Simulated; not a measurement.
**InHO2 (Pnnm): what size, symmetry and threads cost in G0W0**

Wanted: scaling of time and memory of G0W0 for InHO2 (Pnnm), at one physical accuracy.

Method: G0W0 on LDA, plane waves, PAW.

## Step 1: The starting structure

Symmetry: Pnnm, No. 58, orthorhombic system. Conventional cell: a = 4.524 Å, b = 5.281 Å, c = 3.289 Å, α = 90.00°, β = 90.00°, γ = 90.00°. Nearest to In lie 6 O at 2.19 Å. Nearest to H lie 2 O at 1.21 Å. Nearest to O lie 1 H at 1.21 Å and 3 In at 2.19 Å. Farther neighbours and most contacts between anions are not listed.

The cell and positions are those that the Materials Project relaxed with its own functionals (PBE, PBE+U or r2SCAN), kept fixed. The default PAW set here is soft_2. Its files were made with PBE.

## Step 2: 8 atoms (1×1×1 cells), 2×2×4 mesh

G0W0 replaces the xc potential by the self-energy, built once from these orbitals. Only a window of levels is corrected, while the sums run over the empty bands that the input names.

Contents of input.yaml:

```yaml
crystal:
  lattice:
    - [4.52393272, 0.0, 0.0]
    - [0.0, 5.28057867, 0.0]
    - [0.0, 0.0, 3.28850539]
  atoms:
    - { symbol: In, position: [0.5, 0.5, 0.5] }
    - { symbol: In, position: [0.0, 0.0, 0.0] }
    - { symbol: H, position: [0.5, 0.0, 0.5] }
    - { symbol: H, position: [0.0, 0.5, 0.0] }
    - { symbol: O, position: [0.27965593, 0.86936863, 0.5] }
    - { symbol: O, position: [0.72034407, 0.13063137, 0.5] }
    - { symbol: O, position: [0.22034407, 0.36936863, 0.0] }
    - { symbol: O, position: [0.77965593, 0.63063137, 0.0] }
kpoints:
  mp_grid: { grid: [2, 2, 4] }
hamiltonian:
  xc: lda
scf:
  occupations: { method: fixed }
gw:
  n_empty_bands: 82
  ecut_chi: 60.0
  qp_bands: [v1, c1]
  qp_kpoints: band_edges
  screening: { model: contour_deformation }
```

Run with:

```bash
> dft run input.yaml --threads 16 --pin off --max-ram 36864MiB --backend cpu --events-out ev --progress --plain --runs-dir out
```

Numbers of over 12 decimals in the logs are rounded to 6 here.

Output:

```text
Engine: dft, aarch64-unknown-linux-gnu
Pseudopotentials: kind: paw
Pseudopotential: In, paw, valence charge 13, recommended cutoff 420 eV (normal), In.paw
Pseudopotential: H, paw, valence charge 1, recommended cutoff 420 eV (normal), H.paw
Pseudopotential: O, paw, valence charge 6, recommended cutoff 420 eV (normal), O.paw
Functional definition: SPW92
  exchange = slater_x
  correlation = pw_c
Crystal: 8 atoms, lattice volume = 78.559 Å³
Basis set: ecut = 420 eV, 1541 PW (Γ)
Bands: 34, of which v1, the nominal top of the filled ones, is band 26 counted from 1 (25 counted from 0)
Symmetry: 8 space group operations
Space group: Pnnm (ITA 58), of the structure as read, at distance tolerance 4.3e-5 Å
k-points: 12 of 16
Non-local potential: In, projectors of the file, l = 0: 2, l = 1: 2, l = 2: 2, l = 3: 2
Non-local potential: H, projectors of the file, l = 0: 2, l = 1: 1
Non-local potential: O, projectors of the file, l = 0: 2, l = 1: 2, l = 2: 1
PAW form: soft (Blöchl's): semilocal exchange-correlation on the pseudo side does not see the compensation charge
PAW frozen core: In, regenerated for the run's functional, and the local potential with it (the file was generated under x = pbe(κ = 0.804, μ = 0.219515), c = pbe(β = 0.066725))
PAW frozen core: O, regenerated for the run's functional, and the local potential with it (the file was generated under x = pbe(κ = 0.804, μ = 0.219515), c = pbe(β = 0.066725))
PAW one-centre angular grid: In, 590 points (default); XC on 64 Gauss nodes
PAW one-centre angular grid: H, 110 points (default); XC on 64 Gauss nodes
PAW one-centre angular grid: O, 110 points (default); XC on 64 Gauss nodes
Initial density: superposition of atomic densities (neutral atoms: chi_scale 0, normalization atom), corrected by the library's trained network
Initial wavefunctions: pseudopotential atomic-orbital guess
Functional: x = slater, c = lda
SCF iter   1: F=—  HF=-13168.333605 eV  |F-HF|=—  |Δ(HF+E_count)|=         —  Δρ=1.75e-2  dr2=2.11e-1  ethr=1.77e-3  ⟨swp⟩=5.0  Hψ=1427  notcnv=0  defer=72
preconditioner: auto → Resta (q_TF=auto, 2.547 Å⁻¹)  ε∞=4.1  [insulator: Δε(μ)=1.773 eV  Ē_g=17.134 eV  n_scr=20 (ndim 8)  ℏωp=30.2 eV  f_vac=0.020  ε∞_Penn≈4.1]
SCF iter   2: F=—  HF=-13168.272964 eV  |F-HF|=—  |Δ(HF+E_count)|=   6.06e-2  Δρ=5.20e-3  dr2=1.19e-2  ethr=4.06e-4  ⟨swp⟩=2.4  Hψ=706  notcnv=0  defer=69
SCF iter   3: F=—  HF=-13168.268826 eV  |F-HF|=—  |Δ(HF+E_count)|=   4.14e-3  Δρ=2.04e-3  dr2=2.84e-3  ethr=2.29e-5  ⟨swp⟩=2.1  Hψ=634  notcnv=0  defer=72
SCF iter   4: F=—  HF=-13168.267847 eV  |F-HF|=—  |Δ(HF+E_count)|=   9.79e-4  Δρ=4.05e-4  dr2=8.41e-5  ethr=5.46e-6  ⟨swp⟩=2.0  Hψ=533  notcnv=0  defer=72
SCF iter   5: F=—  HF=-13168.267846 eV  |F-HF|=—  |Δ(HF+E_count)|=   6.93e-7  Δρ=8.72e-5  dr2=4.31e-6  ethr=1.62e-7  ⟨swp⟩=2.2  Hψ=588  notcnv=0  defer=42
SCF iter   6: F=—  HF=-13168.267848 eV  |F-HF|=—  |Δ(HF+E_count)|=   1.45e-6  Δρ=1.21e-5  dr2=1.06e-7  ethr=8.30e-9  ⟨swp⟩=2.4  Hψ=668  notcnv=0  defer=42
SCF iter   7: F=-13168.267848 eV  HF=-13168.267848 eV  |F-HF|=1.38e-9  |Δ(HF+E_count)|=   8.64e-9  Δρ=2.51e-6  dr2=3.90e-9  ethr=1.92e-10  ⟨swp⟩=8.7  Hψ=1529  notcnv=0
SCF 1 converged in 7 iterations: F = -13168.267848 eV  dr2 = 3.90e-9
[...]
NSCF: frozen V_eff on 12 k-points
G₀W₀ screening: q 1/12
[... further progress lines ...]
SCF converged after 7 iterations
Free energy (F): -13168.267848 eV
Harris-Foulkes:  -13168.267848 eV  (|F-HF|=1.38e-9)
Internal energy: -13168.267848 eV  (E = F + TS)
E sigma→0 (E₀):  -13168.267848 eV
Fermi energy:    7.225437 eV
--- Per-component energies (eV) ---
  E_band       = -53.380237
  E_kinetic    = 1215.731714
  E_local      = -3373.325506  (includes V_loc(G=0)·N_el)
  E_nonlocal   = 951.508612
  E_hartree    = 1260.377582
  E_xc         = -730.681611
  E_vxc        = -593.863906  (∫ρ·V_xc dr)
  E_paw        = -8633.133804  (= ΣΔE_a)
  E_vpaw       = -774.196414  (= ΣTr[D̂ρ^β])
  E_aug_tail   = 0.008203  (compensation charges beyond the density's cutoff)
  E_ewald      = -3859.709796
  E_core_change = 0.956759  (= ΣΔE_core)
  E_smearing   = -0.000000  (= −TS)
  E_closure    = 0.000000  (closes the sum)
  Σ components = -13168.267848   (vs F -13168.267848, Δ=0.00e0)
--- Band table (eV; the first three rows and the last of 12) ---
  k-point 0: bands = [... 22 lower, 6.9377, 7.0200, 7.1530, 7.2254, 9.1602, 13.8623, 14.2600, 15.3944, ... 4 higher]
  k-point 1: bands = [... 22 lower, 6.3956, 6.5408, 6.7051, 7.0864, 11.2207, 14.4220, 15.8295, 16.6270, ... 4 higher]
  k-point 2: bands = [... 22 lower, 5.5394, 5.5394, 6.8193, 6.8193, 13.5647, 13.5647, 16.3319, 16.3319, ... 4 higher]
  k-point 11: bands = [... 22 lower, 6.0842, 6.0842, 6.7429, 6.7429, 13.0964, 13.0964, 15.8092, 15.8092, ... 4 higher]
--- G₀W₀: contour deformation, 6 samples at zero and on the imaginary axis and 1 off it, 16 q-points, 82 empty bands' worth ---
  eigenvalues of the whole cell's RPA ε∞ on this k-mesh (on a slab, of 1 + 4πα/V) = 4.8001, 5.3329, 5.7800; static W/v taken at q = 0 is 0.184740
  gw.qp_kpoints: band_edges: 12 of 12 stored k-points solved, in 1 pass; an edge of the gap read off the rows below is read off those points alone
  `?` marks the rows in doubt; gw_qp.tsv's column doubts and the gw_qp event give each row's grounds
    ik  band        ε_KS         Σx   Σc(E_QP)       V_xc       Z   E_QP_lin       E_QP  E_QP is
     0    26      7.2254   -27.3974     4.8794   -22.3372  0.7474     7.0439     7.0446  root
     0    27      9.1602   -12.4407    -3.5252   -17.0294  0.8059    10.2544    10.2237  root
     1    26      7.0864   -26.8163     4.9901   -21.6935  0.7448     6.9532     6.9536  root
     1    27     11.2207   -14.0657    -3.4530   -18.8937  0.7898    12.6650    12.5957  root
     2    26      6.8193   -26.5563     5.0301   -21.3175  0.7436     6.6095     6.6105  root
     2    27     13.5647   -13.3780    -4.3978   -19.5003  0.7786    15.4711    15.2892  root ?
     3    26      7.1917   -27.1933     4.8688   -22.1571  0.7468     7.0237     7.0243  root
     3    27     11.9898   -13.8439    -3.5938   -18.8780  0.7857    13.5111    13.4301  root
     4    26      6.9161   -26.6246     5.0079   -21.4306  0.7438     6.7293     6.7301  root
     4    27     12.9171   -13.7644    -3.9967   -19.3491  0.7808    14.6241    14.5051  root ?
     5    26      7.0990   -26.9558     5.0144   -21.7677  0.7448     6.9247     6.9254  root
     5    27     13.8159   -13.2120    -4.5609   -19.5391  0.7815    15.7954    15.5821  root ?
     6    26      6.7577   -26.7524     4.9050   -21.6278  0.7446     6.5369     6.5380  root
     6    27     11.8525   -12.9224    -3.7445   -18.1136  0.7927    13.3799    13.2992  root
     7    26      7.0446   -27.2895     4.8598   -22.2666  0.7477     6.8809     6.8815  root
     7    27     12.9210   -13.7152    -3.9852   -19.3216  0.7821    14.6712    14.5422  root ?
     8    26      7.0581   -27.4300     4.7979   -22.4577  0.7492     6.8830     6.8837  root
     8    27     13.7711   -13.8715    -4.3307   -19.9549  0.7764    15.7252    15.5238  root ?
     9    26      7.0175   -26.9173     5.0408   -21.6879  0.7443     6.8280     6.8289  root
     9    27     12.8702   -13.9706    -4.0786   -19.6855  0.7823    14.6439    14.5065  root ?
    10    26      6.9261   -26.7432     5.0247   -21.5178  0.7438     6.7244     6.7253  root
    10    27     13.1703   -13.5773    -4.2118   -19.4689  0.7836    15.0084    14.8500  root ?
    11    26      6.7429   -26.4840     5.0347   -21.2057  0.7426     6.4978     6.4993  root
    11    27     13.0964   -12.4531    -4.2148   -18.3060  0.7911    14.8716    14.7345  root ?
```

Elapsed: 2.9 s, on 16 threads of Arm Neoverse V2, shared host; peak memory 0.65 GiB.

The column dr2 measures how far the density is from self-consistency, as an energy; F and HF (Harris–Foulkes) agree once it is small.

This step gave:

* bands summed: 108
* RPA ε∞ on this mesh (eigenvalues): 4.800, 5.333, 5.780
* plane waves in the screening matrix: 75
* q-points in the mesh: 16
* G0W0 gap on the mesh: 3.179 eV
* k of the valence top: 0, 0, 0
* k of the conduction bottom: 0, 0, 0
* starting gap on the mesh: 1.935 eV
* Z at the valence top: 0.7474
* Z at the conduction bottom: 0.8059
* least direct G0W0 gap on the computed points: 3.179 eV

The gap on the mesh goes from 1.93 eV to 3.18 eV, a correction of +1.24 eV. Between the two edge states, bare exchange in place of the xc potential would open the gap by 9.65 eV, and correlation takes back 8.40 eV.

## Step 3: No symmetry, 2×2×4 mesh

input.yaml, as its differences from that of step 2:

```diff
@@ -14,2 +14,3 @@
     - { symbol: O, position: [0.77965593, 0.63063137, 0.0] }
+  symmetry: { detect: false }
 kpoints:
```

Output:

```text
[...]
Crystal: 8 atoms, lattice volume = 78.559 Å³
Basis set: ecut = 420 eV, 1541 PW (Γ)
Bands: 34, of which v1, the nominal top of the filled ones, is band 26 counted from 1 (25 counted from 0)
Symmetry: 1 space group operations
k-points: 12 of 16 (time reversal used)
[...]
9    27     12.8702   -13.9706    -4.0786   -19.6855  0.7823    14.6439    14.5065  root ?
    10    26      6.9261   -26.7433     5.0247   -21.5178  0.7438     6.7243     6.7253  root
    10    27     13.1703   -13.5773    -4.2118   -19.4689  0.7836    15.0084    14.8501  root ?
    11    26      6.7428   -26.4840     5.0347   -21.2058  0.7426     6.4977     6.4992  root
    11    27     13.0964   -12.4531    -4.2148   -18.3060  0.7911    14.8716    14.7345  root ?
[key lines of the parts left out:]
SCF converged after 8 iterations
Free energy (F): -13168.267848 eV
Fermi energy:    7.225427 eV
```

It took 3.5 s on 16 threads; peak memory 0.93 GiB; 37 s of CPU time.

This step gave:

| Property | Result |
| --- | --- |
| bands summed | 108 |
| RPA ε∞ on this mesh (eigenvalues) | 4.800, 5.333, 5.780 |
| plane waves in the screening matrix | 75 |
| G0W0 gap on the mesh | 3.179 eV |
| k of the valence top | 0, 0, 0 |
| k of the conduction bottom | 0, 0, 0 |
| starting gap on the mesh | 1.935 eV |
| least direct G0W0 gap on the computed points | 3.179 eV |

Against the run with 2×2×4 mesh, 82 empty bands, screening to 60 eV, the gap moves by +0.000 eV.

## Step 4: 1 thread, 2×2×4 mesh

input.yaml, as its differences from that of step 3:

```diff
@@ -14,3 +14,2 @@
     - { symbol: O, position: [0.77965593, 0.63063137, 0.0] }
-  symmetry: { detect: false }
 kpoints:
```

Run with:

```bash
> dft run input.yaml --threads 1 --pin off --max-ram 36864MiB --backend cpu --events-out ev --progress --plain --runs-dir out
```

Output:

```text
[...]
Crystal: 8 atoms, lattice volume = 78.559 Å³
Basis set: ecut = 420 eV, 1541 PW (Γ)
Bands: 34, of which v1, the nominal top of the filled ones, is band 26 counted from 1 (25 counted from 0)
Symmetry: 8 space group operations
[...]
k-points: 12 of 16
[...]
9    27     12.8702   -13.9706    -4.0786   -19.6855  0.7823    14.6439    14.5065  root ?
    10    26      6.9261   -26.7432     5.0247   -21.5178  0.7438     6.7244     6.7253  root
    10    27     13.1703   -13.5773    -4.2118   -19.4689  0.7836    15.0084    14.8500  root ?
    11    26      6.7429   -26.4840     5.0347   -21.2057  0.7426     6.4978     6.4993  root
    11    27     13.0964   -12.4531    -4.2148   -18.3060  0.7911    14.8716    14.7345  root ?
[key lines of the parts left out:]
SCF converged after 7 iterations
Free energy (F): -13168.267848 eV
Fermi energy:    7.225437 eV
```

Run time: 20 s. Hardware: 1 thread; peak memory 0.32 GiB.

(Unchanged from step 3.)

Against the run with 2×2×4 mesh, 82 empty bands, screening to 60 eV, the gap moves by +0.000 eV.

## Step 5: 2 threads, 2×2×4 mesh

input.yaml is that of step 4.

Run with:

```bash
> dft run input.yaml --threads 2 --pin off --max-ram 36864MiB --backend cpu --events-out ev --progress --plain --runs-dir out
```

Output:

```text
[...]
Crystal: 8 atoms, lattice volume = 78.559 Å³
Basis set: ecut = 420 eV, 1541 PW (Γ)
Bands: 34, of which v1, the nominal top of the filled ones, is band 26 counted from 1 (25 counted from 0)
Symmetry: 8 space group operations
[...]
k-points: 12 of 16
[...]
9    27     12.8702   -13.9706    -4.0786   -19.6855  0.7823    14.6439    14.5065  root ?
    10    26      6.9261   -26.7432     5.0247   -21.5178  0.7438     6.7244     6.7253  root
    10    27     13.1703   -13.5773    -4.2118   -19.4689  0.7836    15.0084    14.8500  root ?
    11    26      6.7429   -26.4840     5.0347   -21.2057  0.7426     6.4978     6.4993  root
    11    27     13.0964   -12.4531    -4.2148   -18.3060  0.7911    14.8716    14.7345  root ?
[key lines of the parts left out:]
SCF converged after 7 iterations
Free energy (F): -13168.267848 eV
Fermi energy:    7.225437 eV
```

Wall time 10 s (2 threads); peak memory 0.34 GiB; 20 s of CPU time.

Numbers from this step:

- bands summed: 108
- RPA ε∞ on this mesh (eigenvalues): 4.800, 5.333, 5.780
- plane waves in the screening matrix: 75
- G0W0 gap on the mesh: 3.179 eV
- k of the valence top: 0, 0, 0
- k of the conduction bottom: 0, 0, 0
- starting gap on the mesh: 1.935 eV
- least direct G0W0 gap on the computed points: 3.179 eV

Against the run with 2×2×4 mesh, 82 empty bands, screening to 60 eV, the gap moves by +0.000 eV.

## Step 6: 4 threads, 2×2×4 mesh

input.yaml is that of step 5.

Run with:

```bash
> dft run input.yaml --threads 4 --pin off --max-ram 36864MiB --backend cpu --events-out ev --progress --plain --runs-dir out
```

Output:

```text
[...]
Crystal: 8 atoms, lattice volume = 78.559 Å³
Basis set: ecut = 420 eV, 1541 PW (Γ)
Bands: 34, of which v1, the nominal top of the filled ones, is band 26 counted from 1 (25 counted from 0)
Symmetry: 8 space group operations
[...]
k-points: 12 of 16
[...]
9    27     12.8702   -13.9706    -4.0786   -19.6855  0.7823    14.6439    14.5065  root ?
    10    26      6.9261   -26.7432     5.0247   -21.5178  0.7438     6.7244     6.7253  root
    10    27     13.1703   -13.5773    -4.2118   -19.4689  0.7836    15.0084    14.8500  root ?
    11    26      6.7429   -26.4840     5.0347   -21.2057  0.7426     6.4978     6.4993  root
    11    27     13.0964   -12.4531    -4.2148   -18.3060  0.7911    14.8716    14.7345  root ?
[key lines of the parts left out:]
SCF converged after 7 iterations
Free energy (F): -13168.267848 eV
Fermi energy:    7.225437 eV
```

Elapsed: 6.3 s, on 4 threads; peak memory 0.41 GiB; 22 s of CPU time.

(Unchanged from step 3.)

Against the run with 2×2×4 mesh, 82 empty bands, screening to 60 eV, the gap moves by +0.000 eV.

## Step 7: 8 threads, 2×2×4 mesh

input.yaml is that of step 6.

Run with:

```bash
> dft run input.yaml --threads 8 --pin off --max-ram 36864MiB --backend cpu --events-out ev --progress --plain --runs-dir out
```

Output:

```text
[...]
Crystal: 8 atoms, lattice volume = 78.559 Å³
Basis set: ecut = 420 eV, 1541 PW (Γ)
Bands: 34, of which v1, the nominal top of the filled ones, is band 26 counted from 1 (25 counted from 0)
Symmetry: 8 space group operations
[...]
k-points: 12 of 16
[...]
9    27     12.8702   -13.9706    -4.0786   -19.6855  0.7823    14.6439    14.5065  root ?
    10    26      6.9261   -26.7432     5.0247   -21.5178  0.7438     6.7244     6.7253  root
    10    27     13.1703   -13.5773    -4.2118   -19.4689  0.7836    15.0084    14.8500  root ?
    11    26      6.7429   -26.4840     5.0347   -21.2057  0.7426     6.4978     6.4993  root
    11    27     13.0964   -12.4531    -4.2148   -18.3060  0.7911    14.8716    14.7345  root ?
[key lines of the parts left out:]
SCF converged after 7 iterations
Free energy (F): -13168.267848 eV
Fermi energy:    7.225437 eV
```

The job ended after 3.8 s (8 threads; peak memory 0.53 GiB).

(Unchanged from step 3.)

Against the run with 2×2×4 mesh, 82 empty bands, screening to 60 eV, the gap moves by +0.000 eV.

## Step 8: 16 atoms (1×1×2 cells), 2×2×2 mesh

Contents of input.yaml:

```yaml
crystal:
  lattice:
    - [4.52393272, 0.0, 0.0]
    - [0.0, 5.28057867, 0.0]
    - [0.0, 0.0, 6.57701078]
  atoms:
    - { symbol: In, position: [0.5, 0.5, 0.25] }
    - { symbol: In, position: [0.0, 0.0, 0.0] }
    - { symbol: H, position: [0.5, 0.0, 0.25] }
    - { symbol: H, position: [0.0, 0.5, 0.0] }
    - { symbol: O, position: [0.27965593, 0.86936863, 0.25] }
    - { symbol: O, position: [0.72034407, 0.13063137, 0.25] }
    - { symbol: O, position: [0.22034407, 0.36936863, 0.0] }
    - { symbol: O, position: [0.77965593, 0.63063137, 0.0] }
    - { symbol: In, position: [0.5, 0.5, 0.75] }
    - { symbol: In, position: [0.0, 0.0, 0.5] }
    - { symbol: H, position: [0.5, 0.0, 0.75] }
    - { symbol: H, position: [0.0, 0.5, 0.5] }
    - { symbol: O, position: [0.27965593, 0.86936863, 0.75] }
    - { symbol: O, position: [0.72034407, 0.13063137, 0.75] }
    - { symbol: O, position: [0.22034407, 0.36936863, 0.5] }
    - { symbol: O, position: [0.77965593, 0.63063137, 0.5] }
kpoints:
  mp_grid: { grid: [2, 2, 2] }
hamiltonian:
  xc: lda
scf:
  occupations: { method: fixed }
gw:
  n_empty_bands: 164
  ecut_chi: 60.0
  qp_bands: [v1, c1]
  qp_kpoints: band_edges
  screening: { model: contour_deformation }
```

Run with:

```bash
> dft run input.yaml --threads 16 --pin off --max-ram 36864MiB --backend cpu --events-out ev --progress --plain --runs-dir out
```

Output:

```text
[...]
Crystal: 16 atoms, lattice volume = 157.118 Å³
Basis set: ecut = 420 eV, 3067 PW (Γ)
Bands: 68, of which v1, the nominal top of the filled ones, is band 52 counted from 1 (51 counted from 0)
Symmetry: 16 space group operations
[...]
k-points: 8
[...]
5    53     12.9210   -13.7152    -3.9859   -19.3216  0.7821    14.6701    14.5416  root ?
     6    52      7.0175   -26.9173     5.0402   -21.6879  0.7443     6.8274     6.8283  root
     6    53     12.8702   -13.9706    -4.0795   -19.6855  0.7823    14.6424    14.5056  root ?
     7    52      6.9261   -26.7432     5.0241   -21.5178  0.7438     6.7237     6.7247  root
     7    53     13.1703   -13.5773    -4.2125   -19.4689  0.7836    15.0071    14.8493  root ?
[key lines of the parts left out:]
SCF converged after 7 iterations
Free energy (F): -26336.535696 eV
Fermi energy:    7.225439 eV
```

Wall time 7.2 s (16 threads); peak memory 1.4 GiB.

This step gave:

```
bands summed                                 : 216
RPA ε∞ on this mesh (eigenvalues)            : 4.800, 5.333, 5.780
plane waves in the screening matrix          : 159
G0W0 gap on the mesh                         : 3.179 eV
k of the valence top                         : 0, 0, 0
k of the conduction bottom                   : 0, 0, 0
starting gap on the mesh                     : 1.935 eV
least direct G0W0 gap on the computed points : 3.179 eV
```

The gap on the mesh goes from 1.93 eV to 3.18 eV, a correction of +1.24 eV. Between the two edge states, bare exchange in place of the xc potential would open the gap by 9.65 eV, and correlation takes back 8.40 eV.

[end of part 1 of 2]

[Paths, hosts, dates, memory and timing lines, banners, echoed tables and standing remarks are left out of the program output.]

[Logs are printed without paths, hosts, clocks, repeated set-up lines and the standing remarks that a program may print on its own settings, such as how far it seeks lower states.]

[Runs of the session that timed out or met a known fault of the program may be left out.]

[Cells called generated may have been cut or substituted from an entry of the Crystallography Open Database or the Materials Project.]

[Hosts, paths, dates, database ids (printed as entryN), source tags and the programs' standing remarks are cut or masked in the printed files.]
